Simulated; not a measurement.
## Hyperfine shifts in LiCrP2O7 from spin-polarised DFT

How far does Cr shift the 7Li, 31P and 17O resonances of LiCrP2O7 at 330 K?

Method: DFT, PBEsol+U, plane-wave PAW, default files (PAW set soft_2), collinear spin, scalar-relativistic.

## 1. Starting point

The cell holds 22 atoms: 2 Cr, 4 P, 14 O and 2 Li. Its edges and angles: a = 6.323 Å, b = 6.344 Å, c = 6.836 Å, α = 85.4°, β = 66.8°, γ = 82.2°.

The cell is a computed entry of the Materials Project; it need not be the form that is stable at ambient conditions. The atoms were relaxed beforehand at this level of theory at fixed cell, with all moments parallel.

## 2. All moments parallel

The hyperfine field is read from the state with all Cr moments parallel, which stands for the saturated paramagnet. A Hubbard U holds the open shell closer to the ion than the plain functional does, which changes how much spin reaches the ligands.

Contents of input.yaml:

```yaml
crystal:
  lattice:
    - [6.322982, 0.0, 0.0]
    - [0.856853, 6.286116, 0.0]
    - [2.695644, 0.185134, 6.27902]
  atoms:
    - { symbol: Cr, position: [0.9079963002, 0.359023156, 0.2152378789], spin: 3.0 }
    - { symbol: Cr, position: [0.0920036998, 0.640976844, 0.7847621211], spin: 3.0 }
    - { symbol: P, position: [0.7846818105, 0.8704453133, 0.2323422714] }
    - { symbol: P, position: [0.2153181895, 0.1295546867, 0.7676577286] }
    - { symbol: P, position: [0.6541194436, 0.6072238996, 0.6453153466] }
    - { symbol: P, position: [0.3458805564, 0.3927761004, 0.3546846534] }
    - { symbol: O, position: [0.0629357107, 0.9620316146, 0.7604800238] }
    - { symbol: O, position: [0.780494921, 0.6843920224, 0.7718270532] }
    - { symbol: O, position: [0.9484551077, 0.6683407969, 0.1176541301] }
    - { symbol: O, position: [0.4020947545, 0.5931522398, 0.789584051] }
    - { symbol: O, position: [0.5979052455, 0.4068477602, 0.210415949] }
    - { symbol: O, position: [0.7782677309, 0.4055681844, 0.5220258929] }
    - { symbol: O, position: [0.6488664984, 0.7951871482, 0.4723781684] }
    - { symbol: O, position: [0.0515448923, 0.3316592031, 0.8823458699] }
    - { symbol: O, position: [0.219505079, 0.3156079776, 0.2281729468] }
    - { symbol: O, position: [0.3511335016, 0.2048128518, 0.5276218316] }
    - { symbol: O, position: [0.9370642893, 0.0379683854, 0.2395199762] }
    - { symbol: O, position: [0.3906274954, 0.0498640234, 0.8599870986] }
    - { symbol: O, position: [0.6093725046, 0.9501359766, 0.1400129014] }
    - { symbol: O, position: [0.2217322691, 0.5944318156, 0.4779741071] }
    - { symbol: Li, position: [0.2943791106, 1.0038396149, 0.1643658797] }
    - { symbol: Li, position: [0.7056208894, -0.0038396149, 0.8356341203] }
magnetization:
  spin_polarized: true
kpoints:
  mp_grid: { grid: [4, 4, 4] }
scf:
  lower_state_search: "off"
  occupations: { method: fermi_dirac, width: 0.02 }
hamiltonian:
  xc: pbesol
  hubbard: [{ species: Cr, l: d, u_eff: 3.7 }]
output:
  efg:
    contact_densities: true
    quadrupole_moments_barn: { Cr: -0.15, O: -0.02558, Li: -0.0401 }
  forces: false
  write_density: true
  write_potential: true
  elf: true
  volumetric_format: npy
```

The run is started by

```bash
dft run input.yaml --threads 8 --pin off --max-ram 16384MiB --backend cpu --events-out ev --progress --plain --runs-dir out
```

Numbers of over 12 decimals in the logs are rounded to 6 here.

What it wrote:

```text
[a pick of lines, long numbers rounded; other set-up, energy and force rows are left out]
Functional definition: PBEsol
Crystal: 22 atoms, lattice volume = 249.572 Å³
Basis set: ecut = 420 eV, 4883 PW (Γ)
Symmetry: 2 space group operations
Magnetic group: BNS 2.4 (UNI 4), of the structure as read, at distance tolerance 6.3e-5 Å
k-points: 36 of 64
Functional: x = pbesol(κ = 0.804, μ = 0.123457), c = pbesol(β = 0.046)
SCF iter   1: F=—  HF=-17932.160799 eV  |F-HF|=—  |Δ(HF+E_count)|=         —  Δρ=7.48e-2 (↑7.48e-2 ↓4.81e-2)  dr2=3.75e1  dr2_m=2.44e0  M=6.000 μB ∫|m|=7.683 μB  β_m=0.30  ethr=3.10e-3  ⟨swp⟩=7.0  Hψ=31027  notcnv=0  defer=103
preconditioner: auto → Resta (q_TF=auto, 2.472 Å⁻¹)  ε∞=3.9  [insulator: Δε(μ)=0.117 eV  Ē_g=15.099 eV  σ=0.020 eV  W_gap=0.87  n_scr=66 (ndim 8)  ℏωp=25.5 eV  f_vac=0.045  D(μ)=0.46/eV (n_scr^D=0)  ε∞_Penn≈3.9]
SCF iter   2: F=—  HF=-17926.201158 eV  |F-HF|=—  |Δ(HF+E_count)|=    5.96e0  Δρ=3.39e-2 (↑3.39e-2 ↓3.27e-2)  dr2=9.03e0  dr2_m=5.61e-1  M=6.000 μB ∫|m|=7.063 μB  β_m=0.30  ethr=3.10e-3  ⟨swp⟩=3.5  Hψ=14042  notcnv=0  defer=1245
SCF iter   3: F=—  HF=-17925.208731 eV  |F-HF|=—  |Δ(HF+E_count)|=   9.92e-1  Δρ=2.06e-2 (↑2.06e-2 ↓1.79e-2)  dr2=1.78e0  dr2_m=2.71e-1  M=6.000 μB ∫|m|=6.987 μB  β_m=0.30  ethr=3.10e-3  ⟨swp⟩=2.7  Hψ=10370  notcnv=0  defer=1252
SCF iter   4: F=—  HF=-17925.521494 eV  |F-HF|=—  |Δ(HF+E_count)|=   3.13e-1  Δρ=1.45e-2 (↑1.45e-2 ↓1.35e-2)  dr2=1.00e0  dr2_m=1.16e-1  M=6.000 μB ∫|m|=6.874 μB  β_m=0.65  ethr=1.29e-3  ⟨swp⟩=2.9  Hψ=8622  notcnv=0  defer=1273
SCF iter   5: F=—  HF=-17926.044170 eV  |F-HF|=—  |Δ(HF+E_count)|=   5.23e-1  Δρ=6.23e-3 (↑6.23e-3 ↓5.08e-3)  dr2=2.54e-1  dr2_m=4.67e-3  M=6.000 μB ∫|m|=6.658 μB  β_m=0.56  ethr=7.26e-4  ⟨swp⟩=2.8  Hψ=11117  notcnv=0  defer=1283
SCF iter   6: F=—  HF=-17925.992812 eV  |F-HF|=—  |Δ(HF+E_count)|=   5.14e-2  Δρ=2.33e-3 (↑2.33e-3 ↓1.12e-3)  dr2=2.29e-2  dr2_m=4.24e-3  M=6.000 μB ∫|m|=6.580 μB  β_m=0.67  ethr=1.84e-4  ⟨swp⟩=3.1  Hψ=12605  notcnv=0  defer=1283
SCF iter   7: F=—  HF=-17926.001218 eV  |F-HF|=—  |Δ(HF+E_count)|=   8.41e-3  Δρ=9.26e-4 (↑5.39e-4 ↓9.26e-4)  dr2=3.94e-3  dr2_m=5.05e-4  M=6.000 μB ∫|m|=6.546 μB  β_m=0.77  ethr=1.66e-5  ⟨swp⟩=2.8  Hψ=10516  notcnv=0  defer=1283
SCF iter   8: F=—  HF=-17926.004215 eV  |F-HF|=—  |Δ(HF+E_count)|=   3.00e-3  Δρ=3.71e-4 (↑3.71e-4 ↓3.04e-4)  dr2=1.05e-3  dr2_m=1.94e-5  M=6.000 μB ∫|m|=6.527 μB  β_m=0.73  ethr=2.85e-6  ⟨swp⟩=2.1  Hψ=10346  notcnv=0  defer=1283
SCF iter   9: F=—  HF=-17926.004484 eV  |F-HF|=—  |Δ(HF+E_count)|=   2.69e-4  Δρ=7.64e-5 (↑7.64e-5 ↓7.15e-5)  dr2=6.39e-5  dr2_m=9.08e-7  M=6.000 μB ∫|m|=6.520 μB  β_m=0.78  ethr=7.59e-7  ⟨swp⟩=2.0  Hψ=9996  notcnv=0  defer=1283
SCF iter  10: F=—  HF=-17926.004370 eV  |F-HF|=—  |Δ(HF+E_count)|=   1.14e-4  Δρ=4.36e-5 (↑4.36e-5 ↓4.04e-5)  dr2=1.71e-5  dr2_m=1.63e-7  M=6.000 μB ∫|m|=6.519 μB  β_m=0.82  ethr=4.63e-8  ⟨swp⟩=2.6  Hψ=10355  notcnv=0  defer=1283
SCF iter  11: F=—  HF=-17926.004382 eV  |F-HF|=—  |Δ(HF+E_count)|=   1.22e-5  Δρ=1.84e-5 (↑1.67e-5 ↓1.84e-5)  dr2=3.08e-6  dr2_m=8.19e-8  M=6.000 μB ∫|m|=6.519 μB  β_m=0.87  ethr=1.24e-8  ⟨swp⟩=2.0  Hψ=9841  notcnv=0  defer=1283
SCF iter  12: F=—  HF=-17926.004384 eV  |F-HF|=—  |Δ(HF+E_count)|=   2.61e-6  Δρ=1.18e-5 (↑1.18e-5 ↓8.56e-6)  dr2=8.67e-7  dr2_m=1.91e-8  M=6.000 μB ∫|m|=6.520 μB  β_m=0.83  ethr=2.24e-9  ⟨swp⟩=2.2  Hψ=9834  notcnv=0  defer=1283
SCF iter  13: F=—  HF=-17926.004384 eV  |F-HF|=—  |Δ(HF+E_count)|=   2.69e-8  Δρ=6.21e-6 (↑6.21e-6 ↓4.62e-6)  dr2=2.30e-7  dr2_m=4.23e-9  M=6.000 μB ∫|m|=6.520 μB  β_m=0.82  ethr=6.29e-10  ⟨swp⟩=2.4  Hψ=9931  notcnv=0  defer=1283
SCF iter  14: F=-17926.004384 eV  HF=-17926.004384 eV  |F-HF|=4.82e-9  |Δ(HF+E_count)|=   1.77e-8  Δρ=1.19e-6 (↑1.19e-6 ↓7.79e-7)  dr2=6.84e-9  dr2_m=4.66e-10  M=6.000 μB ∫|m|=6.520 μB  ethr=7.25e-11  ⟨swp⟩=15.0  Hψ=33492  notcnv=0
SCF 1 converged in 14 iterations: F = -17926.004384 eV  dr2 = 6.84e-9
SCF converged after 14 iterations
Magnetization: 6.0000 μB (72.0000 up, 66.0000 down)
Absolute magnetization: 6.5333 μB (∫|ρ↑−ρ↓|, with the PAW one-centre terms)
Per-site moments (μB) at R_I (Å): [(2.446604, 0.806874), (2.446604, 0.806874), (0.0021515, 0.616262), (0.0021515, 0.616262), (0.00284176, 0.626238), (0.00284176, 0.626238), (-0.010298, 0.636718), (-0.010758, 0.631620), (-0.028056, 0.651315), (-0.00533389, 0.626238), (-0.00533389, 0.626238), (-0.0056717, 0.631392), (0.000772569, 0.656334), (-0.028056, 0.651315), (-0.010758, 0.631620), (0.000772569, 0.656334), (-0.010298, 0.636718), (0.00156313, 0.616262), (0.00156313, 0.616262), (-0.0056717, 0.631392), (0.000299174, 0.790768), (0.000299174, 0.790768)]
Free energy (F): -17926.004384 eV
Fermi energy:    5.872099 eV
--- PAW observables at the nuclei: V_zz in 10²¹ V/m², potentials from the cell's mean, atoms counted from 1 ---
  atom   1  Cr V_zz =    -3.112350   η = 0.3643   by run symmetry: allowed   C_q = +11.2884 MHz
            electrostatic potential = -2852.599740 V   contact ρ = 76138.185709 e/Å³   contact ρ_s (e/Å³): all electrons -2.713103, valence +3.068153
  atom   2  Cr V_zz =    -3.112350   η = 0.3643   by run symmetry: allowed   C_q = +11.2884 MHz
            electrostatic potential = -2852.599740 V   contact ρ = 76138.185709 e/Å³   contact ρ_s (e/Å³): all electrons -2.713103, valence +3.068153
  atom   3  P  V_zz =    +4.860420   η = 0.7923   by run symmetry: allowed
            electrostatic potential = -1488.561369 V   contact ρ = 15949.769755 e/Å³   contact ρ_s (e/Å³): all electrons +0.205400, valence +0.201036
  atom   4  P  V_zz =    +4.860420   η = 0.7923   by run symmetry: allowed
            electrostatic potential = -1488.561369 V   contact ρ = 15949.769755 e/Å³   contact ρ_s (e/Å³): all electrons +0.205400, valence +0.201036
  atom   5  P  V_zz =    +6.115795   η = 0.1787   by run symmetry: allowed
            electrostatic potential = -1488.671530 V   contact ρ = 15949.440218 e/Å³   contact ρ_s (e/Å³): all electrons +0.166097, valence +0.163384
  atom   6  P  V_zz =    +6.115795   η = 0.1787   by run symmetry: allowed
            electrostatic potential = -1488.671530 V   contact ρ = 15949.440218 e/Å³   contact ρ_s (e/Å³): all electrons +0.166097, valence +0.163384
  atom   7  O  V_zz =    +9.810158   η = 0.3795   by run symmetry: allowed   C_q = -6.0678 MHz
            electrostatic potential = -619.787156 V   contact ρ = 2142.226002 e/Å³   contact ρ_s (e/Å³): all electrons -0.113792, valence -0.130844
  atom   8  O  V_zz =   +10.481902   η = 0.3108   by run symmetry: allowed   C_q = -6.4833 MHz
            electrostatic potential = -620.073324 V   contact ρ = 2141.906485 e/Å³   contact ρ_s (e/Å³): all electrons -0.174881, valence -0.190677
  atom   9  O  V_zz =    -9.288825   η = 0.9855   by run symmetry: allowed   C_q = +5.7453 MHz
            electrostatic potential = -619.258623 V   contact ρ = 2142.132631 e/Å³   contact ρ_s (e/Å³): all electrons -0.224167, valence -0.274821
  atom  10  O  V_zz =   +10.690611   η = 0.2332   by run symmetry: allowed   C_q = -6.6124 MHz
            electrostatic potential = -620.268911 V   contact ρ = 2142.263967 e/Å³   contact ρ_s (e/Å³): all electrons -0.191018, valence -0.193988
  atom  11  O  V_zz =   +10.690611   η = 0.2332   by run symmetry: allowed   C_q = -6.6124 MHz
            electrostatic potential = -620.268911 V   contact ρ = 2142.263967 e/Å³   contact ρ_s (e/Å³): all electrons -0.191018, valence -0.193988
  atom  12  O  V_zz =   +10.010519   η = 0.5533   by run symmetry: allowed   C_q = -6.1917 MHz
            electrostatic potential = -620.068588 V   contact ρ = 2142.681611 e/Å³   contact ρ_s (e/Å³): all electrons -0.146936, valence -0.152521
  atom  13  O  V_zz =   +13.912508   η = 0.2944   by run symmetry: allowed   C_q = -8.6052 MHz
            electrostatic potential = -618.882936 V   contact ρ = 2140.899657 e/Å³   contact ρ_s (e/Å³): all electrons +0.057386, valence +0.057103
  atom  14  O  V_zz =    -9.288825   η = 0.9855   by run symmetry: allowed   C_q = +5.7453 MHz
            electrostatic potential = -619.258623 V   contact ρ = 2142.132631 e/Å³   contact ρ_s (e/Å³): all electrons -0.224167, valence -0.274821
  atom  15  O  V_zz =   +10.481902   η = 0.3108   by run symmetry: allowed   C_q = -6.4833 MHz
            electrostatic potential = -620.073324 V   contact ρ = 2141.906485 e/Å³   contact ρ_s (e/Å³): all electrons -0.174881, valence -0.190677
  atom  16  O  V_zz =   +13.912508   η = 0.2944   by run symmetry: allowed   C_q = -8.6052 MHz
            electrostatic potential = -618.882936 V   contact ρ = 2140.899657 e/Å³   contact ρ_s (e/Å³): all electrons +0.057386, valence +0.057103
  atom  17  O  V_zz =    +9.810158   η = 0.3795   by run symmetry: allowed   C_q = -6.0678 MHz
            electrostatic potential = -619.787156 V   contact ρ = 2142.226002 e/Å³   contact ρ_s (e/Å³): all electrons -0.113792, valence -0.130844
  atom  18  O  V_zz =    +8.496759   η = 0.2631   by run symmetry: allowed   C_q = -5.2554 MHz
            electrostatic potential = -620.652398 V   contact ρ = 2142.524698 e/Å³   contact ρ_s (e/Å³): all electrons +0.016965, valence +0.020107
  atom  19  O  V_zz =    +8.496759   η = 0.2631   by run symmetry: allowed   C_q = -5.2554 MHz
            electrostatic potential = -620.652398 V   contact ρ = 2142.524698 e/Å³   contact ρ_s (e/Å³): all electrons +0.016965, valence +0.020107
  atom  20  O  V_zz =   +10.010519   η = 0.5533   by run symmetry: allowed   C_q = -6.1917 MHz
            electrostatic potential = -620.068588 V   contact ρ = 2142.681611 e/Å³   contact ρ_s (e/Å³): all electrons -0.146936, valence -0.152521
  atom  21  Li V_zz =    -0.113811   η = 0.7250   by run symmetry: allowed   C_q = +0.1104 MHz
            electrostatic potential = -168.627078 V   contact ρ = 92.954110 e/Å³   contact ρ_s (e/Å³): all electrons +0.005315, valence +0.005223
  atom  22  Li V_zz =    -0.113811   η = 0.7250   by run symmetry: allowed   C_q = +0.1104 MHz
            electrostatic potential = -168.627078 V   contact ρ = 92.954110 e/Å³   contact ρ_s (e/Å³): all electrons +0.005315, valence +0.005223
--- Band table (eV; the first three rows and the last of 72) ---
  k-point 0 ↑: bands = ["-67.8054", "-67.8036", "-39.2702", "-39.2608", "-39.2375", "-39.2240", "-39.1784", "-39.1770", "-37.5359", "-37.5186", "-16.8459", "-16.5445", "-15.3864", "-15.3432", "-14.3291", "-14.0096", "-13.6270", "-13.5902", "-13.4122", "-13.2973", "-13.2388", "-13.2085", "-13.1354", "-13.1138", "-5.5726", "-5.5562", "-3.9021", "-2.7446", "-2.4982", "-2.4822", "-1.6852", "-1.4918", "-1.2551", "-1.2161" [...]
  k-point 1 ↑: bands = ["-67.8054", "-67.8036", "-39.2702", "-39.2608", "-39.2375", "-39.2240", "-39.1784", "-39.1770", "-37.5359", "-37.5186", "-16.8085", "-16.5627", "-15.4815", "-15.3300", "-14.2376", "-14.0272", "-13.6416", "-13.5902", "-13.4069", "-13.2850", "-13.2501", "-13.2090", "-13.1342", "-13.1064", "-5.6837", "-5.5491", "-3.7179", "-2.9449", "-2.5500", "-2.2837", "-1.6722", "-1.5258", "-1.3769", "-1.1184" [...]
  k-point 2 ↑: bands = ["-67.8054", "-67.8037", "-39.2702", "-39.2608", "-39.2375", "-39.2240", "-39.1784", "-39.1770", "-37.5359", "-37.5186", "-16.7604", "-16.5903", "-15.5605", "-15.3266", "-14.1137", "-14.0829", "-13.6548", "-13.5969", "-13.3961", "-13.2800", "-13.2467", "-13.2201", "-13.1287", "-13.1021", "-5.7736", "-5.5538", "-3.3891", "-3.2665", "-2.5277", "-2.2010", "-1.5906", "-1.5661", "-1.4208", "-1.2191" [...]
  k-point 35 ↓: bands = ["-64.7482", "-64.7462", "-37.5344", "-37.5173", "-36.2802", "-36.2797", "-36.2409", "-36.2183", "-36.1728", "-36.1707", "-16.6986", "-16.6147", "-15.4279", "-15.3656", "-14.1383", "-14.0948", "-13.8200", "-13.6175", "-13.3875", "-13.3361", "-13.1976", "-13.1832", "-13.1129", "-13.0905", "-5.5986", "-5.5151", "-3.1669", "-2.4571", "-2.0862", "-1.9996", "-1.8254", "-1.1298", "-1.0837", "-0.9165 [...]
Occupation matrices written to <dir>
```

Elapsed: 29 s, on 8 threads of Arm Neoverse V2, shared host; peak memory 2.2 GiB; 3.4 min of CPU time.

The cell holds 6.00 μB on 2 Cr, so S = 1.50. The contact field is B = (2μ₀/3) μB ρ_s, 7.769 T for 1 e/Å³, and A_iso = γB/(2πS) sums over all ions. The valence part leaves out the polarisation of the shells that the files keep in the core (H has none; for Li and Na most or all inner electrons count as valence):

```tsv
site	atom	atoms in cell	links to Cr	field (T)	valence part (T)	A_iso (MHz)
Li	21	2	1 Cr through links of 95 to 98° (2)	0.0413	0.0406	0.456
P(1)	3	2	3 Cr through links of 123 to 126° (2) and 133° (1)	1.60	1.56	18.4
P(2)	5	2	3 Cr through links of 130° (1) and 139 to 141° (2)	1.29	1.27	14.8
O(1)	7	2	bonded to 1 Cr at 2.02 Å	-0.884	-1.02	3.40
O(2)	8	2	bonded to 1 Cr at 1.99 Å	-1.36	-1.48	5.23
O(3)	9	2	bonded to 2 Cr at 2.04 to 2.10 Å	-1.74	-2.14	6.70
O(4)	10	2	bonded to 1 Cr at 1.96 Å	-1.48	-1.51	5.71
O(5)	12	2	bonded to 1 Cr at 1.96 Å	-1.14	-1.19	4.39
O(6)	13	2	no Cr within 3.2 Å	0.446	0.444	-1.72
O(7)	18	2	no Cr within 3.2 Å	0.132	0.156	-0.507
```

Spin density in the ab plane at fractional z = 0.210, with atoms of Cr and P and O within 0.2 Å of it.

Ten even steps from '0' (-0.1 e/Å³) to '9' (3.6 e/Å³), each cell a mean:
```
000000000000000000
000000000000000000
000000000000000000
000000000000000000
000000000000000000
000000000000000000
000000000000000000
000000000000000000
000000000000000000
000000000000000111
100000000000000475
100000000000000497
100000000000000244
000000000000000000
000000000000000000
000000000000000000
000000000000000000
000000000000000000
```
Columns run along a (6.3 Å), rows up along b (6.3 Å). Atoms in or near the plane, at fractional coordinates: Cr at (0.91, 0.36), P at (0.78, 0.87), O at (0.60, 0.41), O at (0.22, 0.32), O at (0.94, 0.04).

(Continued in part 2 of 2.)

[Logs are printed without paths, hosts, clocks, repeated set-up lines and the standing remarks that a program may print on its own settings, such as how far it seeks lower states.]

[Hosts, paths, dates, database ids (printed as entryN), source tags and the programs' standing remarks are cut or masked in the printed files.]
